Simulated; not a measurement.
# Charge state +2 of Ga_i (6-fold void) in GaN (P6_3mc), part 2 of 2

One charge state (+2) of a self-interstitial in GaN (P6_3mc), run in a cell of 72 host atoms with 1 Ga put in.

Plane-wave PAW DFT, r2SCAN; relaxation and single points of a defect supercell at fixed charge in a uniform background.

So far: The structure; Geometry, r2SCAN.

In doubt: warnings of the run leave room for a lower electronic state (step 2), so energies may not be the lowest and differences between runs may mislead.

## 2. Geometry, r2SCAN (continued)

Level of this step: plane-wave PAW DFT, r2SCAN; relaxation of all atoms of a defect supercell at fixed charge in a uniform background; PAW set soft_1.

Relaxation path:

```
step  energy less that of the first step (eV)  largest force component (eV/Å)
   1                                   0.0000                          6.2384
   2                                  -3.9181                          2.0361
   3                                  -5.1135                          0.3172
   4                                  -5.1327                          0.5182
   5                                  -5.1577                          0.0631
   6                                  -5.1583                          0.0096
```

The atoms that moved most (Å, from the sites as typed, ahead of the random displacement, the mean shift of all atoms taken out):

```
atom      dx      dy      dz  length
Ga73   0.000   0.001   0.288   0.288
Ga65   0.153   0.083   0.164   0.239
Ga33   0.004  -0.173   0.163   0.238
Ga41  -0.145   0.083   0.165   0.235
Ga62   0.058  -0.033  -0.215   0.225
Ga70  -0.002   0.074  -0.212   0.224
Ga38  -0.065  -0.035  -0.211   0.224
 N43  -0.018   0.011   0.085   0.088
```

The largest force component ends at 0.0096 eV/Å, within the tolerance of 0.02 eV/Å. The energy fell by 5.16 eV, counted from the randomly displaced start.

Neighbours of Ga73 at the end:

```
atom  distance (Å)
 N68         1.958
 N60         1.958
 N36         1.959
Ga62         2.412
Ga70         2.414
Ga38         2.415
Ga41         2.499
Ga65         2.504
Ga33         2.505
```

## 3. Single point

Defect states can disperse in a cell of this size, so the energy is taken again at a 2×2×2 shifted mesh, on the relaxed structure. This run also reports how far each state near the gap is spread, and the spin density at the nuclei.

The sampling is now a 2×2×2 shifted mesh.

File qp2_M1.point/input.yaml:

```yaml
crystal:
  checkpoint: "../qp2_M1.relax.run"
  host: checkpoint
total_charge: 2
basis:
  ecutwfc: 500
  xc_grid: 2
hamiltonian:
  xc: r2scan
  pseudopotentials: { kind: paw, paw: { folder: soft_1 } }
kpoints:
  mp_grid: { grid: [2, 2, 2], shift: [0.5, 0.5, 0.5] }
magnetization:
  spin_polarized: true
  initial_magnetization: 1
  spin_locking: { lock_magnetization: hard }
scf:
  occupations: { method: fermi_dirac, width: 0.01 }
  max_iter: 100
output:
  forces: true
  eigenvalues: true
  charged_corrections:
    epsilon: [5.83, 5.83, 6.02]
    static_epsilon: [10.1, 10.1, 11.19]
    defect_position: [0.666667, 0.666667, 0.09375]
  eigenstates: { localisation: true }
  populations: true
  efg: {}
checkpoint:
  read: "../qp2_M1.relax.run"
  write: "../qp2_M1.point.run"
  compress: false
  write_wavefunctions: false
  write_every: 100000
```

Launch:

```console
$ dft run input.yaml --threads 8 --pin off --max-ram 15073MiB --backend cpu --events-out ev --progress --plain --runs-dir out
```

Numbers of over 12 decimals in the logs are rounded to 6 here.

Output:

```text
[...]
crystal.checkpoint: the structure is that of <dir>, a `relax` run, at its step 6: its result, under r2scan at a charge of 2 e; 73 atoms read, 0 with a starting moment; crystal.structure_sha256 for this input is
[...]
Crystal: 73 atoms, lattice volume = 818.845 Å³
Basis set: ecut = 500 eV, 20899 PW (Γ), exchange–correlation on 144×144×160 points (8 copies of the dense FFT grid, shifted against one another)
Bands: 403, of which v1, the nominal top of the filled ones, is band 330 counted from 1 (329 counted from 0)
Symmetry: 1 space group operations
[...]
k-points: 4 of 8 (time reversal used)
[...]
Stability of the state it starts from, as read at its close in the collinear treatment: not read, because the mixer in use, unlike msr1, does not test its closes by its own steps (another_mixer); its run was given moments
Starting moments: Σ|m| = 1 μB on 73 of 73 sites; this step starts from the density that it was given
[...]
SCF iter   9: F=-154156.431217 eV  HF=-154156.431217 eV  |F-HF|=4.07e-8  |Δ(HF+E_count)|=   2.47e-8  Δρ=2.37e-6 (↑2.35e-6 ↓2.37e-6)  dr2=9.38e-8  dr2_τ=5.68e-10  dr2_m=3.81e-10  M=1.000 μB ∫|m|=1.224 μB  ethr=1.52e-11  ⟨swp⟩=4.1  Hψ=8668  notcnv=0
SCF 1 converged in 9 iterations: F = -154156.431217 eV  dr2 = 9.38e-8
[...]
this state was not tested for a lower state beside it, because the mixer in use, unlike msr1, does not test its closes by its own steps (another_mixer; see scf.mixing.algorithm and scf.lower_state_search)
SCF converged after 9 iterations
Magnetization: 1.0000 μB (330.0000 up, 329.0000 down)
Absolute magnetization: 1.1918 μB (∫|ρ↑−ρ↓|, with the PAW one-centre terms)
[...]
Per-site moments (μB) at R_I (Å): [(-2.2701820844167785e-5, 0.798881), (0.00033429, 0.801093), (0.000932247, 0.800417), [... 70 left out ...]
Free energy (F): -154156.431217 eV
[...]
Internal energy: -154156.431217 eV  (E = F + TS)
E sigma→0 (E₀):  -154156.431217 eV
Fermi energy:    11.993589 (↑ 12.367314, ↓ 10.989130) eV
[...]
--- Forces (eV/Å), atoms counted from 1 ---
  atom   1  Ga    -0.02072076     0.01178652     0.00289993
  atom   2  Ga     0.00958622    -0.00837114     0.00020001
  [... 33 atoms left out ...]
  atom  36  N      0.08220323     0.03746963    -0.06204890
  [... 1 atom left out ...]
  atom  38  Ga    -0.01675286    -0.02365176    -0.00715770
  atom  39  N      0.00882481     0.05916152     0.02256109
  [... 7 atoms left out ...]
  atom  47  N      0.03400560    -0.02295999     0.00992067
  [... 12 atoms left out ...]
  atom  60  N     -0.04693522     0.03325445    -0.02123929
  [... 1 atom left out ...]
  atom  62  Ga     0.02461291    -0.01977249    -0.00143358
  [... 5 atoms left out ...]
  atom  68  N      0.00496444    -0.08681805    -0.07523658
  [... 1 atom left out ...]
  atom  70  Ga     0.01246286     0.02391386    -0.01089941
  atom  71  N     -0.04677233    -0.02843842     0.02648385
  [... 1 atom left out ...]
  atom  73  Ga     0.00129332    -0.00648222     0.03585936
  max |Σ_I F_I| component: 5.50e-3 eV/Å
--- PAW observables at the nuclei: V_zz in 10²¹ V/m², potentials from the cell's mean, atoms counted from 1 ---
  [... 70 lines on atoms farther from the defect left out ...]
  atom  36  N  V_zz =    +1.682014   η = 0.2952   by run symmetry: allowed
            electrostatic potential = -517.629004 V   contact ρ = 1413.763540 e/Å³   contact ρ_s (e/Å³): all electrons +0.734084, valence +0.791482
  [... 2 lines on atoms farther from the defect left out ...]
  atom  38  Ga V_zz =   +13.135488   η = 0.5903   by run symmetry: allowed
[...]
atom  39  N  V_zz =    +1.111270   η = 0.1580   by run symmetry: allowed
[...]
atom  47  N  V_zz =    +1.100037   η = 0.1624   by run symmetry: allowed
[...]
atom  60  N  V_zz =    +1.696058   η = 0.3000   by run symmetry: allowed
[...]
atom  62  Ga V_zz =   +13.214442   η = 0.5815   by run symmetry: allowed
[...]
atom  68  N  V_zz =    +1.682097   η = 0.3059   by run symmetry: allowed
[...]
atom  70  Ga V_zz =   +13.214190   η = 0.5883   by run symmetry: allowed
[...]
atom  71  N  V_zz =    +1.114904   η = 0.1615   by run symmetry: allowed
[...]
atom  73  Ga V_zz =    -1.009175   η = 0.0906   by run symmetry: allowed
[...]
F Makov-Payne    = n/a  (the rows are of the electrons' constant alone; dft place-levels tells what screens the charge)
[...]
--- Band table (eV; the first three rows and the last of 8) ---
[...]
[... further k-points left out ...]
--- Löwdin populations: 73 sites ---
  site symbol       q [e]    m [muB]
     0     Ga     12.1252    -0.0000
     1     Ga     12.1273     0.0010
  [... 33 atoms left out ...]
    35      N      5.7836     0.0741
  [... 1 atom left out ...]
    37     Ga     12.1403    -0.0027
    38      N      5.7912     0.0865
  [... 7 atoms left out ...]
    46      N      5.7910     0.0874
  [... 12 atoms left out ...]
    59      N      5.7836     0.0747
  [... 1 atom left out ...]
    61     Ga     12.1405    -0.0022
  [... 5 atoms left out ...]
    67      N      5.7836     0.0747
  [... 1 atom left out ...]
    69     Ga     12.1404    -0.0027
    70      N      5.7911     0.0870
  [... 1 atom left out ...]
    72     Ga     12.4000     0.3613
  spilling = 0.001766 (of n_electrons = 659.000000)
```

Run time: 3.8 min. Hardware: 8 threads of Arm Neoverse V1, shared host; peak memory 9.9 GiB.

Under r2SCAN at a 2×2×2 shifted mesh the largest force component on this structure is 0.09 eV/Å.

From eigenstates.tsv, first k-point; energies on the run's zero. The participation number counts the atoms that a state is spread over, of 73; bands count from 0.

```
spin  band  energy (eV)  occupation  participation  largest share on  share
down   323        9.089        1.00           41.0               N72   0.05
down   324        9.123        1.00           41.6               N48   0.05
down   325        9.164        1.00           44.3               N64   0.05
down   326        9.184        1.00           39.3               N48   0.04
down   327        9.399        1.00           46.4                N7   0.03
down   328        9.450        1.00           40.4                N8   0.04
down   329       12.571        0.00           10.1              Ga73   0.26
down   330       13.684        0.00           64.8              Ga73   0.03
down   331       14.195        0.00           47.1               N68   0.05
down   332       14.334        0.00           51.5               N60   0.05
down   333       14.470        0.00           62.3              Ga41   0.04
  up   324        9.106        1.00           40.0               N48   0.06
  up   325        9.135        1.00           43.6               N64   0.05
  up   326        9.168        1.00           39.0               N48   0.04
  up   327        9.377        1.00           45.2                N7   0.04
  up   328        9.435        1.00           39.5                N8   0.05
  up   329       11.648        1.00            9.0              Ga73   0.28
  up   330       13.611        0.00           65.2               N36   0.03
  up   331       14.103        0.00           42.6              Ga70   0.05
  up   332       14.252        0.00           42.8               N60   0.06
  up   333       14.434        0.00           61.4              Ga41   0.03
  up   334       14.540        0.00           55.4               N60   0.05
```

Under r2SCAN at the first k-point of a 2×2×2 shifted mesh, the highest filled state is spin up, spread over 9 of 73 atoms, and the lowest empty one, 0.92 eV above it, is spin down, spread over 10 of 73 atoms.

Löwdin populations of the atoms near the centre, and their excess over far atoms of the same element, which can also hold differences between inequivalent host sites (the log counts sites from 0):

```
atom  distance from the centre (Å)  electrons  excess
Ga73                          0.29     12.400   0.276
 N36                          2.09      5.784  -0.023
 N60                          2.09      5.784  -0.023
 N68                          2.09      5.784  -0.023
Ga62                          2.25     12.141   0.017
Ga38                          2.25     12.140   0.016
Ga70                          2.25     12.140   0.016
 N39                          2.53      5.791  -0.015
```

The largest moments in the atoms' spheres: Ga73 0.11, N47 0.07, N71 0.07, N39 0.07, N68 0.06, N60 0.06 μB.

Isotropic hyperfine couplings from the contact spin densities (Fermi contact term with core polarisation, no dipolar part), the largest:

```
atom  isotope  distance from the centre (Å)  contact spin density (e/Å³)  A (MHz)
Ga73     69Ga                          0.29                         25.4   4056.6
 Ga9     69Ga                          4.05                        0.709    113.0
Ga49     69Ga                          4.05                        0.704    112.2
Ga57     69Ga                          4.05                        0.698    111.3
Ga70     69Ga                          2.25                       -0.533    -85.0
Ga38     69Ga                          2.25                       -0.533    -85.0
Ga62     69Ga                          2.25                       -0.524    -83.5
 N60      14N                          2.09                        0.738     35.3
 N68      14N                          2.09                        0.737     35.3
 N36      14N                          2.09                        0.734     35.1
```

From the caveats of place-levels on the r2SCAN run of this state at a 2×2×2 shifted mesh, each cut to its opening words:

- charge +2 (1 μB): it parts from the run at its places by a charge that spreads by about 2.2 Å along one vector (1.4 Å or more is wide), by its potential at epsilon [5.83, 5.83, [...]
- charge +2 (1 μB): its displacements don't fall off away from the defect: farther atoms stand 0.025 Å off the host's places
- charge +2 (1 μB): flagged: stability check not made

## 4. What came out

- charge: +2
- total moment: 1.00 μB, locked in the input
- energy gained in the first finished relaxation of this state as set up: 5.16 eV, from the start as set up
- largest displacement from the places given at the start: 0.29 Å
- neighbours of Ga73: N 1.96, N 1.96, N 1.96, Ga 2.41, Ga 2.41, Ga 2.42 Å
- correction by place-levels, image charge and alignment (r2SCAN): 1.35 eV
- highest filled state at the first k-point: spin up, spread over 9 of 73 atoms
- lowest empty state at the first k-point: 0.92 eV above it, spin down, spread over 10 of 73 atoms
- largest moment in an atom's sphere: 0.11 μB on Ga73
- largest contact hyperfine coupling: 4057 MHz (69Ga, Ga73)

What this shows: At charge +2 the cell relaxes by 5.16 eV from its start (a figure that depends in part on that start) in its first finished relaxation; after the last one (r2SCAN) atoms stand up to 0.29 Å from the places given at the start; at the first k-point the highest filled state is spread over 9 of 73 atoms and the lowest empty one lies 0.92 eV above it. place-levels (r2SCAN) holds charge +2 at 1 μB, and puts (+3/+2) at 1.30 eV and (+2/+1) at 1.53 eV above the valence top, with a gap of 2.35 eV. The energy fell by 5.158 eV from the randomly displaced start; against the sites as typed, Ga73 ends farthest off, by 0.29 Å, once the mean shift is taken out. Against a neutral run at the same places, place-levels reads the difference in charge as wide (2.16 Å where it is widest against the cell, wide from 1.43 Å); the carrier so read can be that of either run. What this leaves open: r2SCAN makes the gap too small and tends to spread out bound carriers.

[Logs are printed without paths, hosts, clocks, repeated set-up lines and the standing remarks that a program may print on its own settings, such as how far it seeks lower states.]

[Hosts, paths, dates, database ids (printed as entryN), source tags and the programs' standing remarks are cut or masked in the printed files.]

[A defect's name tells the site on which it was built; relaxed atoms can leave that site.]

[For some hosts the program warned that the k-mesh of the response run may be too coarse for force constants and the static dielectric constant; such warnings are not shown here.]
